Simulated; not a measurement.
# Angle-resolved view of bilayer H-MoS2, part 3 of 3

Wanted: the bands by layer, the work function or ionisation potential, and valence spectra of bilayer H-MoS2.

What experiments report for this system:
- Spin–orbit splitting, A-B exciton energy separation at K, 6 degree twisted bilayer: 150 meV (photoluminescence; artificially stacked bilayer encapsulated in hBN; 5 K; exciton energy difference, only roughly the valence-band spin-orbit splitting; artificially stacked 6 degree twisted bilayer, not ideal 3R). “The optical response of artificially twisted MoS2 bilayers”, 2021, pmc:8382769.
- Band energy, lower valence subband at Gamma, binding energy against Fermi level (approximate): 1.9 eV (ARPES; MBE-grown, nominal 1.4 ML, bilayer growth on graphene/Ir(111); 20 K; Mixed-thickness sample (1.4 ML total coverage); relative to the substrate-dependent Fermi level). “Narrow photoluminescence peak of epitaxial MoS2 on graphene/Ir(111)”, 2018, arxiv:1809.01886.
- Band energy, splitting of the two upper valence bands at Gamma (interlayer coupling of S pz): 720 meV (static ARPES, 80 eV photons; epitaxial bilayer on Ag(111); 70 K; Bilayer supported on metallic Ag(111), not freestanding). “Momentum-resolved linear dichroism in bilayer MoS2”, 2019, arxiv:1910.01848.

DFT, PBEsol, plane-wave PAW, default files, scalar-relativistic (the session's first sound run).

So far, gap on the k-mesh (eV): step 2 (the crystal that the slab is cut from) 0.841.

### Step 4. Layer-resolved bands, DOS and potential (continued)

The DOS has structure finer than the step of the table below, so its rows give means over 1 eV, whole bins alone (the curve runs from -16.9 to 1.91 eV). Peaks (eV: height): total -12.9: 9.56, -4.6: 7.69, -3.9: 7.27, -1.6: 7.31; S 3p -5.8: 4.02, -4.6: 4.47, -3.9: 4.46, -2.5: 4.87; Mo 4d -4.6: 2.24, -3.9: 2.52, -1.5: 3.90, 1.5: 5.80; S 3s -12.9: 7.68; Mo 5p* -4.6: 0.152, -3.8: 0.136, -2.5: 0.141, -1.5: 0.170.

* holds the states left over by the projection beside any projected weight of its own. Table of DOS by E, zero at the valence-band maximum; means over each step; values in states/eV/cell:

| E (eV) | total | S 3p | Mo 4d | S 3s | Mo 5p* | Mo 5s |
| --- | --- | --- | --- | --- | --- | --- |
| -16 | 0 | 0 | 0 | 0 | 0 | 0 |
| -15 | 0.489 | 0.0125 | 0.00377 | 0.281 | 0.00200 | 0.190 |
| -14 | 1.65 | 0.0710 | 0.0650 | 1.18 | 0.0188 | 0.313 |
| -13 | 5.84 | 0.146 | 0.790 | 4.72 | 0.0544 | 0.126 |
| -12 | 0.0140 | 1.1e-4 | 0.00277 | 0.0111 | 2.9e-5 | 7.2e-6 |
| -11 | 0 | 0 | 0 | 0 | 0 | 0 |
| -10 | 0 | 0 | 0 | 0 | 0 | 0 |
| -9 | 0 | 0 | 0 | 0 | 0 | 0 |
| -8 | 0 | 0 | 0 | 0 | 0 | 0 |
| -7 | 0.721 | 0.471 | 0.177 | 0.0235 | 0.0104 | 0.0391 |
| -6 | 4.94 | 3.07 | 1.55 | 0.102 | 0.0784 | 0.139 |
| -5 | 4.07 | 2.52 | 1.12 | 0.246 | 0.0770 | 0.109 |
| -4 | 5.54 | 3.33 | 1.87 | 0.181 | 0.0988 | 0.0638 |
| -3 | 4.71 | 2.84 | 1.65 | 0.106 | 0.0986 | 0.0187 |
| -2 | 5.14 | 3.48 | 1.40 | 0.109 | 0.119 | 0.0297 |
| -1 | 2.77 | 0.924 | 1.72 | 0.0404 | 0.0620 | 0.0193 |
| 0 | 0.105 | 0.0478 | 0.0488 | 0.00583 | 0.00169 | 5.6e-4 |
| 1 | 2.41 | 0.666 | 1.61 | 0.0295 | 0.0765 | 0.0296 |

Sums over each group's atoms; a table of it gives point samples, which can step over narrow peaks. Table of DOS of the group by E, zero at the valence-band maximum; 7 of 10 lines; values in states/eV:

| E (eV) | other layers: S 3p | layer 2: Mo 4d | other layers: Mo 4d | layer 1: S 3p | layer 3: S 3p | other layers: S 3s | layer 1: S 3s |
| --- | --- | --- | --- | --- | --- | --- | --- |
| -15.5 | 0 | 0 | 0 | 0 | 0 | 5.4e-5 | 1.8e-5 |
| -15.0 | 0.00410 | 0.00112 | 0.00112 | 0.00226 | 0.00184 | 0.134 | 0.0495 |
| -14.5 | 0.0200 | 0.00822 | 0.00822 | 0.00855 | 0.0115 | 0.343 | 0.150 |
| -14.0 | 0.0322 | 0.0236 | 0.0236 | 0.0137 | 0.0184 | 0.474 | 0.207 |
| -13.5 | 0.0682 | 0.115 | 0.115 | 0.0301 | 0.0381 | 1.35 | 0.674 |
| -13.0 | 0.105 | 0.573 | 0.573 | 0.0512 | 0.0543 | 3.37 | 1.71 |
| -12.5 | 0.00515 | 0.0924 | 0.0924 | 0.00258 | 0.00257 | 0.386 | 0.215 |
| -12.0 | 0 | 0 | 0 | 0 | 0 | 0 | 0 |
| -11.5 | 0 | 0 | 0 | 0 | 0 | 0 | 0 |
| -11.0 | 0 | 0 | 0 | 0 | 0 | 0 | 0 |
| -10.5 | 0 | 0 | 0 | 0 | 0 | 0 | 0 |
| -10.0 | 0 | 0 | 0 | 0 | 0 | 0 | 0 |
| -9.5 | 0 | 0 | 0 | 0 | 0 | 0 | 0 |
| -9.0 | 0 | 0 | 0 | 0 | 0 | 0 | 0 |
| -8.5 | 0 | 0 | 0 | 0 | 0 | 0 | 0 |
| -8.0 | 0 | 0 | 0 | 0 | 0 | 0 | 0 |
| -7.5 | 0 | 0 | 0 | 0 | 0 | 0 | 0 |
| -7.0 | 0.0866 | 0.0329 | 0.0329 | 0.0298 | 0.0568 | 0.00532 | 0.00398 |
| -6.5 | 1.10 | 0.459 | 0.459 | 0.404 | 0.692 | 0.0413 | 0.0258 |
| -6.0 | 1.59 | 0.834 | 0.834 | 0.842 | 0.749 | 0.0499 | 0.0181 |
| -5.5 | 0.892 | 0.368 | 0.368 | 0.473 | 0.419 | 0.0412 | 0.0153 |
| -5.0 | 1.17 | 0.518 | 0.518 | 0.555 | 0.614 | 0.114 | 0.0700 |
| -4.5 | 1.85 | 0.861 | 0.861 | 1.00 | 0.848 | 0.223 | 0.109 |
| -4.0 | 1.90 | 1.17 | 1.17 | 1.04 | 0.861 | 0.0683 | 0.0395 |
| -3.5 | 1.08 | 0.774 | 0.774 | 0.525 | 0.556 | 0.0295 | 0.00737 |
| -3.0 | 1.24 | 0.782 | 0.782 | 0.631 | 0.613 | 0.0343 | 0.0181 |
| -2.5 | 2.20 | 0.715 | 0.715 | 1.15 | 1.04 | 0.0947 | 0.0471 |
| -2.0 | 1.58 | 0.301 | 0.301 | 0.789 | 0.791 | 0.0377 | 0.0180 |
| -1.5 | 1.30 | 1.72 | 1.72 | 0.707 | 0.594 | 0.0465 | 0.0227 |
| -1.0 | 0.330 | 0.807 | 0.807 | 0.187 | 0.142 | 0.0114 | 0.00552 |
| -0.5 | 0.0381 | 0.0504 | 0.0504 | 0.00364 | 0.0345 | 0.00507 | 0.00116 |
| 0.0 | 0.0233 | 0.0234 | 0.0234 | 0.00123 | 0.0221 | 0.00271 | 7.7e-4 |
| 0.5 | 5.3e-5 | 2.4e-4 | 2.4e-4 | 2.3e-5 | 3.0e-5 | 0 | 0 |
| 1.0 | 0.261 | 0.575 | 0.575 | 0.111 | 0.151 | 0.0145 | 0.00115 |
| 1.5 | 1.13 | 2.57 | 2.57 | 0.612 | 0.517 | 0.0417 | 0.0213 |

This run's widths, added to any smearing of the DOS itself: Gaussian 0.2 eV, Lorentzian 0.2 eV plus 0.08 an eV of depth. Table of intensity by binding energy, zero at the valence-band maximum; values in % of the maximum within 13 eV:

| binding energy (eV) | 21.2 eV | 40.8 eV | 600 eV | 1486.7 eV | 5414.7 eV |
| --- | --- | --- | --- | --- | --- |
| -1 | 2.03 | 2.03 | 2.33 | 2.39 | 1.29 |
| 0 | 6.59 | 6.56 | 7.06 | 7.17 | 3.59 |
| 1 | 59.0 | 59.8 | 56.8 | 57.3 | 25.7 |
| 2 | 55.9 | 51.8 | 67.4 | 65.0 | 30.9 |
| 3 | 67.7 | 65.1 | 75.1 | 73.8 | 34.8 |
| 4 | 77.6 | 74.9 | 87.3 | 86.4 | 42.3 |
| 5 | 51.1 | 49.0 | 61.2 | 61.4 | 33.0 |
| 6 | 54.4 | 52.0 | 62.5 | 61.7 | 30.8 |
| 7 | 15.2 | 14.6 | 18.4 | 18.6 | 10.2 |
| 8 | 3.85 | 4.09 | 5.48 | 5.99 | 4.10 |
| 9 | 1.88 | 2.47 | 3.76 | 4.61 | 3.98 |
| 10 | 1.15 | 2.28 | 4.08 | 5.56 | 5.66 |
| 11 | 0.788 | 3.30 | 6.73 | 9.89 | 11.0 |
| 12 | - | 8.83 | 19.2 | 29.0 | 33.3 |
| 13 | - | 24.5 | 56.0 | 86.1 | 100 |
| 14 | - | 11.1 | 28.9 | 45.4 | 55.2 |
| 15 | - | 4.13 | 11.3 | 17.9 | 22.4 |
| 16 | - | 1.77 | 4.44 | 6.90 | 8.37 |

Maxima picked by a test of local sharpness, so broad peaks and shoulders can be missing; peaks within 0.45 eV of a curve's cut are left out. Valence peaks, by row:

| photon energy (eV) | binding energy (eV) | height (% of the maximum within 13 eV) | main shell | its share (%) |
| --- | --- | --- | --- | --- |
| 21.2 | 5.919 | 54.92 | Mo 4d | 74.1 |
| 21.2 | 3.919 | 78.26 | Mo 4d | 76.51 |
| 21.2 | 2.719 | 71.36 | Mo 4d | 73.32 |
| 21.2 | 1.469 | 100 | Mo 4d | 86.48 |
| 40.8 | 12.97 | 24.57 | Mo 4d | 55.69 |
| 40.8 | 5.919 | 52.48 | Mo 4d | 81.64 |
| 40.8 | 3.919 | 75.52 | Mo 4d | 83.33 |
| 40.8 | 2.769 | 68.04 | Mo 4d | 81.76 |
| 40.8 | 1.469 | 100 | Mo 4d | 90.84 |
| 600 | 13.02 | 56.16 | S 3s | 77.84 |
| 600 | 5.919 | 63.12 | Mo 4d | 54.99 |
| 600 | 3.969 | 87.62 | Mo 4d | 57.94 |
| 600 | 2.619 | 82.54 | Mo 4d | 51.8 |
| 600 | 1.469 | 100 | Mo 4d | 73.59 |
| 1487 | 13.02 | 86.38 | S 3s | 84.85 |
| 1487 | 5.919 | 62.31 | Mo 4d | 57.35 |
| 1487 | 3.969 | 86.63 | Mo 4d | 60.34 |
| 1487 | 2.669 | 80.72 | Mo 4d | 55.82 |
| 1487 | 1.469 | 100 | Mo 4d | 75.76 |
| 5415 | 13.07 | 101 | S 3s | 92.94 |
| 5415 | 5.919 | 31.1 | Mo 4d | 48 |
| 5415 | 4.469 | 43.41 | Mo 4d | 42.26 |
| 5415 | 2.619 | 39.01 | Mo 4d | 47.14 |
| 5415 | 1.469 | 45.4 | Mo 4d | 69.71 |

The planar mean, electrostatic potential oscillates, so the rows of the table below give means over windows of 1.89 Å about each position, cut where the curve ends. Its maxima inside the range that stand out by 2 % of the span (Å: eV): 8.4: -7.21, 10.1: -7.19, 12.1: 3.94, 14.2: -7.19, 15.9: -7.21. Its minima: 7.8: -8.68, 9.2: -19.2, 10.7: -8.68, 13.6: -8.68, 15.1: -19.2, 16.5: -8.68.

From the valence-band maximum. The planar mean, electrostatic potential by z; means over each step:

| z (Å) | planar mean, electrostatic potential (eV) |
| --- | --- |
| 0.94 | 5.23 |
| 2.83 | 5.23 |
| 4.73 | 5.21 |
| 6.62 | 1.11 |
| 8.51 | -11.9 |
| 10.40 | -8.96 |
| 12.29 | 0.774 |
| 14.18 | -10.9 |
| 16.07 | -10.2 |
| 17.96 | 2.91 |
| 19.85 | 5.22 |
| 21.74 | 5.23 |
| 23.62 | 5.23 |

Shapes are the site's partial DOS without matrix elements, which overweights lines from ligand s bands. Intensity against emission energy less the core level's binding energy, zero at the valence-band maximum; read off at these points; values in % of the unpolarised maximum:

| emission energy less the core level's binding energy (eV) | S K-beta | S K-beta, E along x | S K-beta, E along y | S K-beta, E along z | S L2,3 | Mo L-beta2 |
| --- | --- | --- | --- | --- | --- | --- |
| -16.0 | 0.936 | 0.881 | 0.881 | 1.04 | 7.79 | 4.60 |
| -15.0 | 1.54 | 1.42 | 1.42 | 1.80 | 21.6 | 7.40 |
| -14.0 | 2.65 | 2.42 | 2.42 | 3.12 | 58.2 | 12.6 |
| -13.0 | 3.22 | 2.88 | 2.88 | 3.89 | 99.2 | 16.9 |
| -12.0 | 2.40 | 2.24 | 2.24 | 2.72 | 37.1 | 14.0 |
| -11.0 | 2.33 | 2.31 | 2.31 | 2.39 | 10.5 | 10.5 |
| -10.0 | 3.07 | 3.11 | 3.11 | 2.99 | 4.80 | 10.2 |
| -9.0 | 4.85 | 4.98 | 4.98 | 4.58 | 2.83 | 13.0 |
| -8.0 | 9.93 | 10.3 | 10.3 | 9.16 | 2.04 | 21.0 |
| -7.0 | 31.1 | 32.9 | 32.9 | 27.4 | 2.63 | 39.9 |
| -6.0 | 67.8 | 73.7 | 73.7 | 55.9 | 4.87 | 65.3 |
| -5.0 | 80.4 | 77.8 | 77.8 | 85.5 | 9.38 | 83.0 |
| -4.0 | 93.4 | 97.3 | 97.3 | 85.5 | 8.08 | 97.8 |
| -3.8 | 92.3 | 98.3 | 98.3 | 80.3 | 6.64 | 99.2 |
| -3.0 | 93.0 | 92.6 | 92.6 | 93.8 | 5.21 | 99.1 |
| -2.5 | 99.9 | 89.0 | 89.0 | 122 | 6.22 | 97.5 |
| -2.2 | 97.5 | 82.6 | 82.6 | 127 | 5.61 | 97.1 |
| -2.0 | 92.1 | 76.0 | 76.0 | 124 | 4.96 | 96.9 |
| -1.0 | 41.2 | 32.2 | 32.2 | 59.0 | 2.25 | 79.1 |
| 0.0 | 11.4 | 8.94 | 8.94 | 16.3 | 0.731 | 38.5 |
| 1.0 | 4.75 | 4.13 | 4.13 | 6.00 | 0.328 | 18.4 |

Recipe: projected DOS times atomic cross section and asymmetry factor (unpolarised light, 45° from the beam), occupied states only, Fermi edge at 300 K, a Lorentzian width of 0.2 eV growing by 0.08 eV per eV of binding energy, and a resolution of 0.2 eV. Each atom is damped by exp[−depth/(λ cos θ)], θ = 30° from the normal, λ from the universal curve. Curves are cut 10 eV under the photon energy, above any shell that the free atom's threshold puts out of reach, or at the lower edge of the window: 11.2 eV at 21.2 eV, 16.9 eV at 40.8 eV, 16.9 eV at 600 eV, 16.9 eV at 1486.7 eV and 16.9 eV at 5414.7 eV. A star in tables and legends marks shells that hold the states left over by the projection (1.1 % of the filled ones), a stand-in for orbitals that the files don't project on. Matrix elements of the solid and inelastic losses aren't modelled, nor non-dipole terms, which matter above 3 keV.

Share of each shell in the spectrum's area (%), by photon energy:

| shell | 21.2 eV | 40.8 eV | 600 eV | 1486.7 eV | 5414.7 eV |
| --- | --- | --- | --- | --- | --- |
| S 3s | 0.0 | 6.6 | 20.8 | 31.2 | 56.0 |
| S 3p | 23.4 | 13.7 | 29.7 | 22.6 | 13.8 |
| Mo 5s | 0.0 | 0.1 | 0.5 | 1.0 | 3.4 |
| Mo 4d | 76.6 | 79.5 | 48.9 | 45.0 | 26.4 |

Cross sections used, in Mb an electron:

| shell | 21.2 eV | 40.8 eV | 600 eV | 1486.7 eV | 5414.7 eV |
| --- | --- | --- | --- | --- | --- |
| S 3s | - | 0.21 | 0.0063 | 9.8e-4 | 4.3e-5 |
| S 3p | 1.1 | 0.14 | 0.0034 | 2.5e-4 | 3.5e-6 |
| Mo 5s | 0.022 | 0.027 | 0.0010 | 2.2e-4 | 1.8e-5 |
| Mo 4d | 5.0 | 1.6 | 0.0088 | 8.4e-4 | 1.1e-5 |

Regions along c: top from 14.3 to 20.6 Å, middle from 10.0 to 14.3 Å.

States with weight above 0.08 nearest the zero at K of the zone, within the window kept, -6.9 to 2.2 eV (levels that the program groups as degenerate share a row):

| E (eV) | weight, total | weight, top | weight, middle |
| --- | --- | --- | --- |
| -5.55 | 2.00 | 0.49 | 1.02 |
| -5.07 | 1.00 | 0.34 | 0.33 |
| -4.84 | 1.00 | 0.30 | 0.39 |
| -4.47 | 2.00 | 0.71 | 0.58 |
| -3.69 | 2.00 | 0.67 | 0.67 |
| -2.78 | 2.00 | 0.59 | 0.83 |
| -0.89 | 1.00 | 0.43 | 0.13 |
| -0.75 | 1.00 | 0.44 | 0.12 |
| 0.89 | 2.00 | 0.88 | 0.25 |
| 1.91 | 1.00 | 0.34 | 0.31 |

States with weight above 0.08 nearest the zero at Γ of the zone, within the window kept, -6.9 to 2.2 eV (levels that the program groups as degenerate share a row):

| E (eV) | weight, total | weight, top | weight, middle |
| --- | --- | --- | --- |
| -3.49 | 2.00 | 0.81 | 0.39 |
| -3.48 | 2.00 | 0.82 | 0.36 |
| -3.18 | 1.00 | 0.29 | 0.42 |
| -2.36 | 2.00 | 0.71 | 0.57 |
| -2.31 | 2.00 | 0.72 | 0.56 |
| -1.84 | 1.00 | 0.38 | 0.23 |
| -0.91 | 1.00 | 0.40 | 0.20 |
| 0.00 | 1.00 | 0.24 | 0.51 |
| 2.00 | 2.00 | 0.56 | 0.88 |
| 2.04 | 2.00 | 0.69 | 0.61 |

States with weight above 0.08 nearest the zero at M of the zone, within the window kept, -6.9 to 2.2 eV (levels that the program groups as degenerate share a row):

| E (eV) | weight, total | weight, top | weight, middle |
| --- | --- | --- | --- |
| -2.75 | 1.00 | 0.29 | 0.43 |
| -2.52 | 1.00 | 0.32 | 0.36 |
| -1.86 | 1.00 | 0.30 | 0.41 |
| -1.68 | 1.00 | 0.29 | 0.41 |
| -1.50 | 1.00 | 0.40 | 0.21 |
| -1.37 | 1.00 | 0.37 | 0.26 |
| 1.49 | 1.00 | 0.47 | 0.07 |
| 1.53 | 1.00 | 0.47 | 0.06 |
| 1.97 | 1.00 | 0.43 | 0.14 |
| 2.13 | 1.00 | 0.44 | 0.12 |

The largest force component on a free atom is 0.092 eV/Å. The relaxation held a dispersion term that this run leaves out, so the two needn't agree; the term doesn't enter the levels.

### Step 5. With spin–orbit coupling

This step: DFT, PBEsol, plane-wave PAW, default files, with spin-orbit coupling.

Spin–orbit coupling splits and shifts levels of heavy atoms, so the bands are solved again with spinors.

input.yaml

```yaml
crystal:
  lattice:
    - [3.1690000002, 0.0, 0.0]
    - [-1.5845000001, 2.7444345048, 0.0]
    - [0.0, 0.0, 24.292296]
  atoms:
    - { symbol: S, position: [0.3333333333, 0.6666666667, 0.6836950918] }
    - { symbol: Mo, position: [0.6666666667, 0.3333333333, 0.620104644] }
    - { symbol: S, position: [0.3333333333, 0.6666666667, 0.5565266835] }
    - { symbol: S, position: [0.6666666667, 0.3333333333, 0.4434733165] }
    - { symbol: Mo, position: [0.3333333333, 0.6666666667, 0.379895356] }
    - { symbol: S, position: [0.6666666667, 0.3333333333, 0.3163049082] }
kpoints:
  mp_grid: { grid: [12, 12, 1] }
  band_path:
    path:
      - [0.3333333333333, 0.3333333333333, 0.0]
      - [0.0, 0.0, 0.0]
      - [0.5, 0.0, 0.0]
      - [0.3333333333333, 0.3333333333333, 0.0]
    npoints: 20
scf:
  occupations: { method: fermi_dirac, width: 0.02 }
  n_extra_bands: 16
hamiltonian:
  xc: pbesol
  pseudopotentials: { kind: paw_fr }
output:
  forces: true
  write_potential: true
  volumetric_format: []
  fatbands: true
magnetization:
  noncollinear: true
  spin_orbit: true
```

Started as:

```sh
> dft run input.yaml --threads 4 --pin off --max-ram 10240MiB --backend cpu --events-out ev --progress --plain --runs-dir out
```

Numbers of over 12 decimals in the logs are rounded to 6 here.

The log of the run:

```text
[...]
non-collinear run that drives no moment, with spin-orbit: no starting moment large enough to seed its density (crystal.atoms[].spin), no starting occupations that ask for one, no magnetisation constraint and no magnetic field, so the semilocal B_xc is pinned to zero
Crystal: 6 atoms, lattice volume = 211.273 Å³
Basis set: ecut = 420 eV, 4113 PW (Γ), exchange–correlation on 48×48×360 points (8 copies of the dense FFT grid, shifted against one another)
Bands: 68, of which v1, the nominal top of the filled ones, is band 52 counted from 1 (51 counted from 0)
Symmetry: 12 space group operations + 12 with time reversal
[...]
k-points: 19 of 144
Projection manifold: j_resolved (fully-relativistic pseudo-atomic orbitals)
[...]
SCF iter   1: F=—  HF=-13345.455548 eV  |F-HF|=—  |Δ(HF+E_count)|=         —  Δρ=6.21e-2  dr2=1.20e1  dr2_m=0.00e0 (ungated)  ethr=3.10e-3  |M|=0.00e0 ∫|m|=0.00e0 μB  |m|>n=0.0e0 m-floor=0.0e0 τ_xc=0.0e0  β_m=0.30  ⟨swp⟩=9.6  Hψ=3838  notcnv=0  defer=2
[...]
SCF iter  10: F=-13342.576174 eV  HF=-13342.576174 eV  |F-HF|=1.02e-8  |Δ(HF+E_count)|=   3.03e-8  Δρ=3.17e-6  dr2=2.02e-8  dr2_m=0.00e0 (ungated)  ethr=1.92e-10  |M|=0.00e0 ∫|m|=0.00e0 μB  |m|>n=0.0e0 m-floor=0.0e0 τ_xc=0.0e0  ⟨swp⟩=18.8  Hψ=5740  notcnv=0
SCF 1 converged in 10 iterations: F = -13342.576174 eV  dr2 = 2.02e-8
[...]
SCF converged after 10 iterations
Magnetization: |M| = 0.0000 μB,  M = (+0.0000, +0.0000, +0.0000) μB
Absolute magnetization: 0.0000 μB (∫|m|)
  site 0: m = (+0.0000, +0.0000, +0.0000) μB, |m| = 0.0000 μB  (R = 0.99 Å)
  site 1: m = (+0.0000, +0.0000, +0.0000) μB, |m| = 0.0000 μB  (R = 0.99 Å)
  site 2: m = (+0.0000, +0.0000, +0.0000) μB, |m| = 0.0000 μB  (R = 0.99 Å)
  site 3: m = (+0.0000, +0.0000, +0.0000) μB, |m| = 0.0000 μB  (R = 0.99 Å)
  site 4: m = (+0.0000, +0.0000, +0.0000) μB, |m| = 0.0000 μB  (R = 0.99 Å)
  site 5: m = (+0.0000, +0.0000, +0.0000) μB, |m| = 0.0000 μB  (R = 0.99 Å)
Free energy (F): -13342.576174 eV
[...]
Internal energy: -13342.576174 eV  (E = F + TS)
E sigma→0 (E₀):  -13342.576174 eV
Fermi energy:    3.389992 eV
[...]
--- Forces (eV/Å), atoms counted from 1 ---
  atom   1  S     -0.00000000    -0.00000000     0.07388206
  atom   2  Mo     0.00000000     0.00000000     0.09183359
  atom   3  S     -0.00000000    -0.00000000     0.03545909
  atom   4  S      0.00000000     0.00000000    -0.03545909
  atom   5  Mo     0.00000000     0.00000000    -0.09183359
  atom   6  S      0.00000000     0.00000000    -0.07388206
  max |Σ_I F_I| component: 2.78e-17 eV/Å
--- Band table (eV; the first three rows and the last of 19) ---
  k-point 0: bands = [... 48 lower, 2.0502, 2.0502, 2.9611, 2.9611, 4.9209, 4.9209, 4.9546, 4.9546, ... 12 higher]
  k-point 1: bands = [... 48 lower, 2.0263, 2.0263, 2.7398, 2.7398, 4.8466, 4.8466, 4.8691, 4.8691, ... 12 higher]
  k-point 2: bands = [... 48 lower, 1.8621, 1.8621, 2.1216, 2.1216, 4.5069, 4.5069, 4.7035, 4.7035, ... 12 higher]
  k-point 18: bands = [... 48 lower, 2.0416, 2.0416, 2.2420, 2.2420, 3.8465, 3.8465, 3.8492, 3.8492, ... 12 higher]
```

Run time: 57 s. Hardware: 4 threads of Intel Xeon Platinum 8488C (Sapphire Rapids), shared host; peak memory 1.6 GiB; 3.7 min of CPU time.

Numbers from this step:

```yaml
free_energy: -13342.5762 eV
fermi_energy: 3.390 eV
gap_on_the_k_mesh: 0.8854 eV
gap_on_the_path: 0.8854 eV
least_direct_gap_on_the_path: 1.604 eV
valence_top_on_path: 0 eV
ionisation_potential_upper_face: 5.224 eV
upper_vacuum_level_less_the_lowest_empty_level_kohn_sham_affinity: 4.339 eV
ionisation_potential_lower_face: 5.224 eV
```

Electronic bands along the path, in eV, zero at the valence-band maximum; v1 is the highest filled band, c1 the lowest empty one:

| point | v4 | v3 | v2 | v1 | c1 | c2 | c3 | c4 |
| --- | --- | --- | --- | --- | --- | --- | --- | --- |
| K | -0.92 | -0.92 | -0.72 | -0.72 | 0.89 | 0.89 | 0.89 | 0.89 |
| halfway | -1.61 | -1.61 | -1.53 | -1.53 | 0.95 | 0.95 | 1.43 | 1.43 |
| Γ | -0.91 | -0.91 | 0.00 | 0.00 | 1.96 | 1.96 | 1.99 | 1.99 |
| halfway | -1.55 | -1.55 | -1.44 | -1.44 | 1.31 | 1.31 | 1.54 | 1.54 |
| M | -1.49 | -1.49 | -1.37 | -1.37 | 1.48 | 1.48 | 1.52 | 1.52 |
| halfway | -1.22 | -1.22 | -1.03 | -1.03 | 1.35 | 1.35 | 1.43 | 1.43 |
| K | -0.92 | -0.92 | -0.72 | -0.72 | 0.89 | 0.89 | 0.89 | 0.89 |

Side by side:

| quantity | this run | base run | difference |
| --- | --- | --- | --- |
| ionisation potential, upper face (eV) | 5.2242 | 5.2271 | -0.00290 |
| upper vacuum level less the lowest empty level (Kohn–Sham affinity) (eV) | 4.3388 | 4.336 | 0.00280 |
| gap on the k-mesh (eV) | 0.88542 | 0.89107 | -0.00565 |

The path shows an indirect gap of 0.89 eV (valence top at Γ, conduction bottom at K). The least direct gap is 1.60 eV.

### Step 6. Summary of results

```yaml
ionisation_potential: 5.23 eV
electron_affinity_kohn_sham: 4.34 eV
```

What this shows: The valence top of bilayer H-MoS2 lies 5.23 eV below the vacuum and the lowest empty level 4.34 eV without spin–orbit coupling (5.22 and 4.34 eV with it). The gap on the path is indirect, from Γ to K; with spin–orbit coupling it is indirect, from Γ to K, 0.89 eV. At 21.2 eV the valence spectrum has its highest listed peaks within 10.8 eV at 1.5 eV (Mo 4d), 2.7 eV (Mo 4d), 3.9 eV (Mo 4d) and 5.9 eV (Mo 4d). At 1486.7 eV the valence spectrum has its highest listed peaks within 13 eV at 1.5 eV (Mo 4d), 2.7 eV (Mo 4d), 4.0 eV (Mo 4d) and 5.9 eV (Mo 4d). The shell named is the one with most of the intensity, cross sections included, not always the one with most states there. In the main run, from 1486.7 eV towards hard X-rays the S 3s share grows by 25 points, as its cross section falls more slowly with photon energy than those of the shells it gains on. With spin-orbit coupling on, the ionisation potential stays within 0.02 eV. No difference from the measured values is worked out, since they weren't matched one to one with these outputs. The in-plane lattice is the parent's, not this functional's own, and band edges are sensitive to such strain. The affinity uses the Kohn–Sham gap, which is too small, so the true affinity is lower and the true ionisation potential usually higher.

[Logs are printed without paths, hosts, clocks, repeated set-up lines and the standing remarks that a program may print on its own settings, such as how far it seeks lower states.]

[Hosts, paths, dates, database ids (printed as entryN), source tags and the programs' standing remarks are cut or masked in the printed files.]

[Maps of the electrostatic potential energy from the program leave out the sawtooth potential of an applied field or a dipole correction, so their vacuum need not be flat; work functions include it.]
